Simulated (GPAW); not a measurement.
**Optical spectrum of KZnF3, level by level**

Aim: to see which settings the spectrum of KZnF3 depends on, and what each costs.

Calculated with GPAW 26.7.0; DFT, LDA, plane-wave PAW (GPAW data sets), scalar-relativistic, RPA, optical limit.

Most raw output is cut from this account.

## Step 1: The starting structure

It takes space group Pm-3m (No. 221, cubic). The conventional cell has a = 4.050 Å, b = 4.050 Å, c = 4.050 Å, α = 90.00°, β = 90.00°, γ = 90.00°. Nearest to Zn lie 6 F at 2.02 Å. Nearest to K lie 12 F at 2.86 Å. F has 2 Zn at 2.02 Å and 4 K at 2.86 Å nearest. Farther neighbours and most contacts between anions are not listed.

As a file:

```
Zn K F
1.0
     4.05000    0.00000    0.00000
     0.00000    4.05000    0.00000
     0.00000    0.00000    4.05000
Zn K F
1 1 3
Cartesian
  2.0250 2.0250 2.0250
  0.0000 0.0000 0.0000
  2.0250 0.0000 2.0250
  0.0000 2.0250 2.0250
  2.0250 2.0250 0.0000
```

## Step 2: Ground state

First the ground state: is it a metal or has it a gap?

This step: DFT, LDA, plane-wave PAW (GPAW data sets), scalar-relativistic, ground state (GPAW 26.7.0).

Input file gs.py:

```python
from ase import Atoms
from ase.dft.bandgap import bandgap
from gpaw import GPAW, PW, FermiDirac

atoms = Atoms(['Zn', 'K', 'F', 'F', 'F'],
              cell=[[4.050000000000, 0.000000000000, 0.000000000000],
                    [0.000000000000, 4.050000000000, 0.000000000000],
                    [0.000000000000, 0.000000000000, 4.050000000000]],
              scaled_positions=[[0.500000000000, 0.500000000000, 0.500000000000],
                                [0.000000000000, 0.000000000000, 0.000000000000],
                                [0.500000000000, 0.000000000000, 0.500000000000],
                                [0.000000000000, 0.500000000000, 0.500000000000],
                                [0.500000000000, 0.500000000000, 0.000000000000]],
              pbc=[True, True, True])
atoms.calc = GPAW(mode=PW(500), xc='LDA', kpts={'size': (6, 6, 6), 'gamma': True},
                  occupations=FermiDirac(0.05), maxiter=150, txt='gs.txt')
print('energy (eV)', atoms.get_potential_energy())
print('Fermi level (eV)', atoms.calc.get_fermi_level())
print('valence electrons', atoms.calc.get_number_of_electrons())
print('gap (eV)', bandgap(atoms.calc, output=None)[0])
print('direct gap (eV)', bandgap(atoms.calc, direct=True, output=None)[0])
atoms.calc.write('gs.gpw')
```

On the command line:

```
$ OMP_NUM_THREADS=1 python gs.py
```

Elapsed: 14 s, on 1 thread of Arm Neoverse V2, shared host; peak memory 0.16 GiB.

This step gave:

| Item | Value |
| --- | --- |
| energy | -22.94 eV |
| Fermi energy | 3.199 eV |
| gap on the k-mesh | 3.562 eV |
| direct gap on the mesh | 5.389 eV |
| electrons | 42 |

There is a gap, 3.56 eV on this mesh (points off the mesh can give less), so no carriers' term is needed.

## Step 3: Bands for the response

At the fixed density, many empty bands are solved on the mesh of the response, since the spectrum sums over them.

This step: DFT, LDA, plane-wave PAW (GPAW data sets), scalar-relativistic, bands at fixed density (GPAW 26.7.0).

Input file nscf.py:

```python
from ase.dft.bandgap import bandgap
from gpaw import GPAW, FermiDirac

calc = GPAW('gs.gpw').fixed_density(kpts={'size': (8, 8, 8), 'gamma': True}, nbands=51, convergence={'bands': 45},
                                    occupations=FermiDirac(0.001), txt='nscf.txt')
print('gap (eV)', bandgap(calc, output=None)[0])
print('direct gap (eV)', bandgap(calc, direct=True, output=None)[0])
print('top band over the Fermi level (eV)', min(calc.get_eigenvalues(kpt=k)[44] for k in range(len(calc.get_ibz_k_points()))) - calc.get_fermi_level())
calc.write('full.gpw', mode='all')
```

On the command line:

```
$ OMP_NUM_THREADS=1 python nscf.py
```

The job ended after 59 s (1 thread; peak memory 0.22 GiB).

## Step 4: Dielectric function, RPA

Local fields let the induced charge screen the field inside the cell, which as a rule lowers ε, most along directions where the density is uneven.

This step: DFT, LDA, plane-wave PAW (GPAW data sets), scalar-relativistic, RPA, optical limit (GPAW 26.7.0).

Input file df.py:

```python
from gpaw.response.df import DielectricFunction

df = DielectricFunction('full.gpw', frequencies={'type': 'nonlinear', 'domega0': 0.03, 'omega2': 8},
                        ecut=50,
                        eta=0.15,
                        nbands=45,
                        txt='df.txt')
for direction in ['x']:
    df.get_dielectric_function(xc='RPA', direction=direction, filename=f'df_{direction}.csv')
```

On the command line:

```
$ OMP_NUM_THREADS=1 python df.py
```

Elapsed: 9.9 s, on 1 thread; peak memory 0.32 GiB.

Numbers from this step:

* electronic dielectric constant ε∞, mean over x, y and z (by symmetry where fewer were run): 2.312
* main peak of Im epsilon, first axis: 12.96 eV

The Im ε, E ∥ x has structure finer than the step of the table below, so its rows give means over 1 eV, whole bins alone (the curve runs from 0 to 19.9 eV). Peaks (eV: height): 6.7: 1.31, 7.3: 1.79, 10.8: 1.77, 12.9: 1.95, 15.2: 1.73.

Values under the direct gap are tails of Lorentzian lines. Table of Im ε, E ∥ x by photon energy; means over each step:

photon energy (eV), Im ε, E ∥ x and a bar:
```
        1       0.00 
        2       0.01 
        3       0.01 
        4       0.03 
        5       0.11 ##
        6       0.76 ##############
        7       1.32 ########################
        8       1.32 ########################
        9       1.07 ###################
       10       1.16 #####################
       11       1.55 ############################
       12       1.04 ###################
       13       1.67 ##############################
       14       1.35 ########################
       15       1.61 #############################
       16       1.45 ##########################
       17       1.26 #######################
       18       0.97 #################
       19       0.88 ################
```

## Step 5: Broadening, 0.02 eV

The broadening is typed; it stands in for lifetimes and for the finite mesh, and it sets peak heights.

Changes to df.py since step 4:

```diff
@@ -4,3 +4,3 @@
                         ecut=50,
-                        eta=0.15,
+                        eta=0.02,
                         nbands=45,
```

On the command line:

```
$ OMP_NUM_THREADS=1 python df.py
```

The job ended after 10 s (1 thread; peak memory 0.32 GiB).

The sum runs over mesh points 0.19 Å⁻¹ apart with no interpolation, so peaks are partly noise of the mesh and static values carry its error.

The Im ε has structure finer than the step of the table below, so its rows give means over 1 eV, whole bins alone (the curve runs from 0 to 19.9 eV). Peaks (eV: height): base run 6.7: 1.31, 7.3: 1.79, 10.8: 1.77, 12.9: 1.95, 15.2: 1.73; broadening, 0.02 eV 6.5: 2.12, 6.8: 2.65, 7.3: 4.00, 7.7: 2.05, 10.7: 2.46, 12.9: 2.79, 15.5: 1.93.

The runs together. The Im ε by photon energy; means over each step:

```
photon energy (eV)  base run  broadening, 0.02 eV
                 1   0.00368               4.9e-4
                 2   0.00816              0.00109
                 3    0.0150              0.00200
                 4    0.0291              0.00390
                 5     0.113               0.0407
                 6     0.757                0.781
                 7      1.32                 1.43
                 8      1.32                 1.37
                 9      1.07                 1.05
                10      1.16                 1.12
                11      1.55                 1.67
                12      1.04                0.925
                13      1.67                 1.80
                14      1.35                 1.31
                15      1.61                 1.68
                16      1.45                 1.46
                17      1.26                 1.30
                18     0.970                0.950
                19     0.883                0.868
```

ε∞ stays at 2.31, at about the same cost with the bands' step included (this step alone took 10 s, against 9.9 s).

## Step 6: Scissors of 0.5 eV

A scissors shift moves all empty bands up rigidly, as a cheap stand-in for the quasiparticle correction.

Changes to df.py since step 5:

```diff
@@ -4,4 +4,5 @@
                         ecut=50,
-                        eta=0.02,
+                        eta=0.15,
                         nbands=45,
+                        eshift=0.5,
                         txt='df.txt')
```

On the command line:

```
$ OMP_NUM_THREADS=1 python df.py
```

Elapsed: 9.8 s, on 1 thread; peak memory 0.32 GiB.

Numbers from this step:

| Item | Value |
| --- | --- |
| electronic dielectric constant ε∞, mean over x, y and z (by symmetry where fewer were run) | 2.259 |
| main peak of Im epsilon, first axis | 13.46 eV |

The Im ε has structure finer than the step of the table below, so its rows give means over 1 eV, whole bins alone (the curve runs from 0 to 19.9 eV). Peaks (eV: height): base run 6.7: 1.31, 7.3: 1.79, 10.8: 1.77, 12.9: 1.95, 15.2: 1.73; scissors of 0.5 eV 7.2: 1.30, 7.7: 1.77, 11.3: 1.78, 13.4: 1.96, 15.7: 1.73.

The runs together. Table of Im ε by photon energy; means over each step:

```
photon energy (eV)  base run  scissors of 0.5 eV
                 1   0.00368             0.00308
                 2   0.00816             0.00671
                 3    0.0150              0.0118
                 4    0.0291              0.0210
                 5     0.113              0.0470
                 6     0.757               0.390
                 7      1.32                1.03
                 8      1.32                1.43
                 9      1.07                1.19
                10      1.16                1.04
                11      1.55                1.46
                12      1.04                1.24
                13      1.67                1.34
                14      1.35                1.56
                15      1.61                1.39
                16      1.45                1.63
                17      1.26                1.38
                18     0.970                1.07
                19     0.883               0.912
```

ε∞ goes from 2.31 to 2.26 and the main peak goes from 13.0 to 13.5 eV, at about the same cost with the bands' step included (this step alone took 9.8 s, against 9.9 s).

## Step 7: One more variant

In this try the input is made faulty on purpose, to show what that does.

This step: DFT, LDA, plane-wave PAW (GPAW data sets), scalar-relativistic, linear-response TDDFT with the alda2 kernel, optical limit (GPAW 26.7.0).

Input file df.py:

```python
from gpaw.response.df import DielectricFunction

df = DielectricFunction('full.gpw', frequencies={'type': 'nonlinear', 'domega0': 0.03, 'omega2': 8},
                        ecut=50,
                        eta=0.15,
                        nbands=45,
                        txt='df.txt')
for direction in ['x']:
    df.get_dielectric_function(xc='ALDA2', direction=direction, filename=f'df_{direction}.csv')
```

On the command line:

```
$ OMP_NUM_THREADS=1 python df.py
```

It took 9.7 s on 1 thread; peak memory 0.32 GiB.

The run ended with an error.

The fault put into the input: a kernel that the program lacks.

The cure is a kernel that the program knows, such as RPA or ALDA.

## Step 8: Bootstrap kernel with scissors of 1 eV

A long-range kernel whose strength is iterated with ε.

This step: DFT, LDA, plane-wave PAW (GPAW data sets), scalar-relativistic, linear-response TDDFT with the bootstrap kernel, optical limit (GPAW 26.7.0).

Changes to df.py since step 7:

```diff
@@ -6,4 +6,5 @@
                         nbands=45,
+                        eshift=1,
                         txt='df.txt')
 for direction in ['x']:
-    df.get_dielectric_function(xc='ALDA2', direction=direction, filename=f'df_{direction}.csv')
+    df.get_dielectric_function(xc='Bootstrap', direction=direction, filename=f'df_{direction}.csv')
```

On the command line:

```
$ OMP_NUM_THREADS=1 python df.py
```

Elapsed: 9.9 s, on 1 thread; peak memory 0.32 GiB.

Read-outs, printed or worked out from the files:

```
electronic dielectric constant ε∞, mean over x, y and z (by symmetry where fewer were run) : 2.841
main peak of Im epsilon, first axis                                                        : 8.125 eV
```

The Im ε has structure finer than the step of the table below, so its rows give means over 1 eV, whole bins alone (the curve runs from 0 to 19.9 eV). Peaks (eV: height): base run 6.7: 1.31, 7.3: 1.79, 10.8: 1.77, 12.9: 1.95, 15.2: 1.73; bootstrap kernel with scissors of 1 eV 7.4: 4.15, 8.1: 4.13, 11.6: 2.64, 13.8: 2.62.

The runs together. Table of Im ε by photon energy; means over each step:

```
photon energy (eV)  base run  bootstrap kernel with scissors of 1 eV
                 1   0.00368                                 0.00595
                 2   0.00816                                  0.0131
                 3    0.0150                                  0.0235
                 4    0.0291                                  0.0422
                 5     0.113                                  0.0904
                 6     0.757                                   0.526
                 7      1.32                                    3.30
                 8      1.32                                    3.21
                 9      1.07                                    2.22
                10      1.16                                    1.81
                11      1.55                                    2.19
                12      1.04                                    2.03
                13      1.67                                    1.60
                14      1.35                                    2.13
                15      1.61                                    1.50
                16      1.45                                    1.72
                17      1.26                                    1.28
                18     0.970                                    1.05
                19     0.883                                   0.869
```

ε∞ goes from 2.31 to 2.84 and the main peak, at 13.0 eV before, now lies at 8.12 eV, at about the same cost with the bands' step included (this step alone took 9.9 s, against 9.9 s). Kernel and scissors change together here, so their effects are mixed.

## Step 9: ALDA kernel

ALDA on top of RPA lets exchange and correlation respond too.

This step: DFT, LDA, plane-wave PAW (GPAW data sets), scalar-relativistic, linear-response TDDFT with the ALDA kernel, optical limit (GPAW 26.7.0).

Input file df.py:

```python
from gpaw.response.df import DielectricFunction

df = DielectricFunction('full.gpw', frequencies={'type': 'nonlinear', 'domega0': 0.03, 'omega2': 8},
                        ecut=50,
                        eta=0.15,
                        nbands=45,
                        txt='df.txt')
for direction in ['x']:
    df.get_dielectric_function(xc='ALDA', direction=direction, filename=f'df_{direction}.csv')
```

On the command line:

```
$ OMP_NUM_THREADS=1 python df.py
```

It took 13 s on 1 thread; peak memory 0.63 GiB.

Read-outs, printed or worked out from the files:

| Property | Result |
| --- | --- |
| electronic dielectric constant ε∞, mean over x, y and z (by symmetry where fewer were run) | 2.350 |
| main peak of Im epsilon, first axis | 12.94 eV |

The Im ε has structure finer than the step of the table below, so its rows give means over 0.5 eV, whole bins alone (the curve runs from 0 to 19.9 eV). Peaks (eV: height): base run 6.71: 1.31, 7.27: 1.79, 10.81: 1.77, 12.92: 1.95, 15.25: 1.73; ALDA kernel 6.71: 1.30, 7.27: 1.78, 10.81: 1.83, 12.92: 2.10, 15.15: 1.86.

The runs together. The Im ε by photon energy; means over each step:

```
photon energy (eV)  base run  ALDA kernel
               0.5   0.00178      0.00181
               1.0   0.00365      0.00370
               1.5   0.00571      0.00579
               2.0   0.00809      0.00819
               2.5    0.0110       0.0111
               3.0    0.0148       0.0149
               3.5    0.0201       0.0203
               4.0    0.0283       0.0285
               4.5    0.0437       0.0440
               5.0    0.0895       0.0899
               5.5     0.364        0.366
               6.0     0.747        0.748
               6.5      1.14         1.14
               7.0      1.24         1.24
               7.5      1.47         1.46
               8.0      1.34         1.33
               8.5      1.20         1.19
               9.0      1.02         1.01
               9.5      1.05         1.04
              10.0      1.12         1.13
              10.5      1.48         1.52
              11.0      1.63         1.66
              11.5      1.24         1.25
              12.0     0.966        0.992
              12.5      1.27         1.36
              13.0      1.82         1.94
              13.5      1.55         1.61
              14.0      1.31         1.35
              14.5      1.36         1.44
              15.0      1.64         1.78
              15.5      1.67         1.76
              16.0      1.43         1.52
              16.5      1.38         1.47
              17.0      1.27         1.33
              17.5      1.06         1.11
              18.0     0.959        0.986
              18.5     0.921        0.967
              19.0     0.862        0.994
              19.5     0.887         1.06
```

ε∞ goes from 2.31 to 2.35 and the main peak hardly moves (12.96 to 12.94 eV), at about the same cost with the bands' step included (this step alone took 13 s, against 9.9 s).

## Step 10: Runs side by side

Missteps, static runs and runs along another axis are left out of this table.

Times include the step that made the bands; memory is that of the last step alone.

Times are for 1 thread of Arm Neoverse V2, shared host. The runs compared:

```
no.                                     run  electronic dielectric constant ε∞, mean over x, y and z (by symmetry where fewer were run)  time  memory (GiB)
  1                dielectric function, RPA                                                                                       2.312  69 s          0.32
  2   broadening, 0.02 eV (k not converged)                                                                                       2.312  69 s          0.32
  3                      scissors of 0.5 eV                                                                                       2.259  69 s          0.32
  4  bootstrap kernel with scissors of 1 eV                                                                                       2.841  69 s          0.32
  5                             ALDA kernel                                                                                       2.350  71 s          0.63
```

## Step 11: Summary of results

| Item | Value |
| --- | --- |
| electronic dielectric constant ε∞, mean over x, y and z (by symmetry where fewer were run) (RPA) | 2.31 |
| main peak of Im epsilon, first axis | 13.0 eV |

**Reading.** ε∞, missteps apart, moves most in “bootstrap kernel with scissors of 1 eV” (+23 %), “scissors of 0.5 eV” (-2 %) and “ALDA kernel” (+2 %). It changes by under 1 % in “broadening, 0.02 eV”. On the mesh the gap is 3.56 eV and the least direct gap 5.39 eV, so on this mesh the band edges lie at different points. Across the runs of step 10 the electronic dielectric constant ε∞, mean over x, y and z (by symmetry where fewer were run) runs from 2.26 (scissors of 0.5 eV) to 2.84 (bootstrap kernel with scissors of 1 eV). In the base spectrum excitons and phonon-assisted transitions are missing; LDA gaps are as a rule too small, which pulls the onset down and ε∞ up. Long-range and bootstrap kernels model the attraction of electron and hole only roughly. The sum runs over mesh points, so small or evenly spaced maxima can still be ripples of the mesh. In this version of GPAW the matrix elements of the optical limit are incomplete, which can lower ε − 1 by up to a tenth where first-row anions or d states rule, and shift it by more in d metals.

[Machine, clock and banner lines and Python warnings are left out of the logs.]

[Logs are printed without paths, hosts, clocks, repeated set-up lines and the standing remarks that a program may print on its own settings, such as how far it seeks lower states.]

[Hosts, paths, dates, database ids (printed as entryN), source tags and the programs' standing remarks are cut or masked in the printed files.]
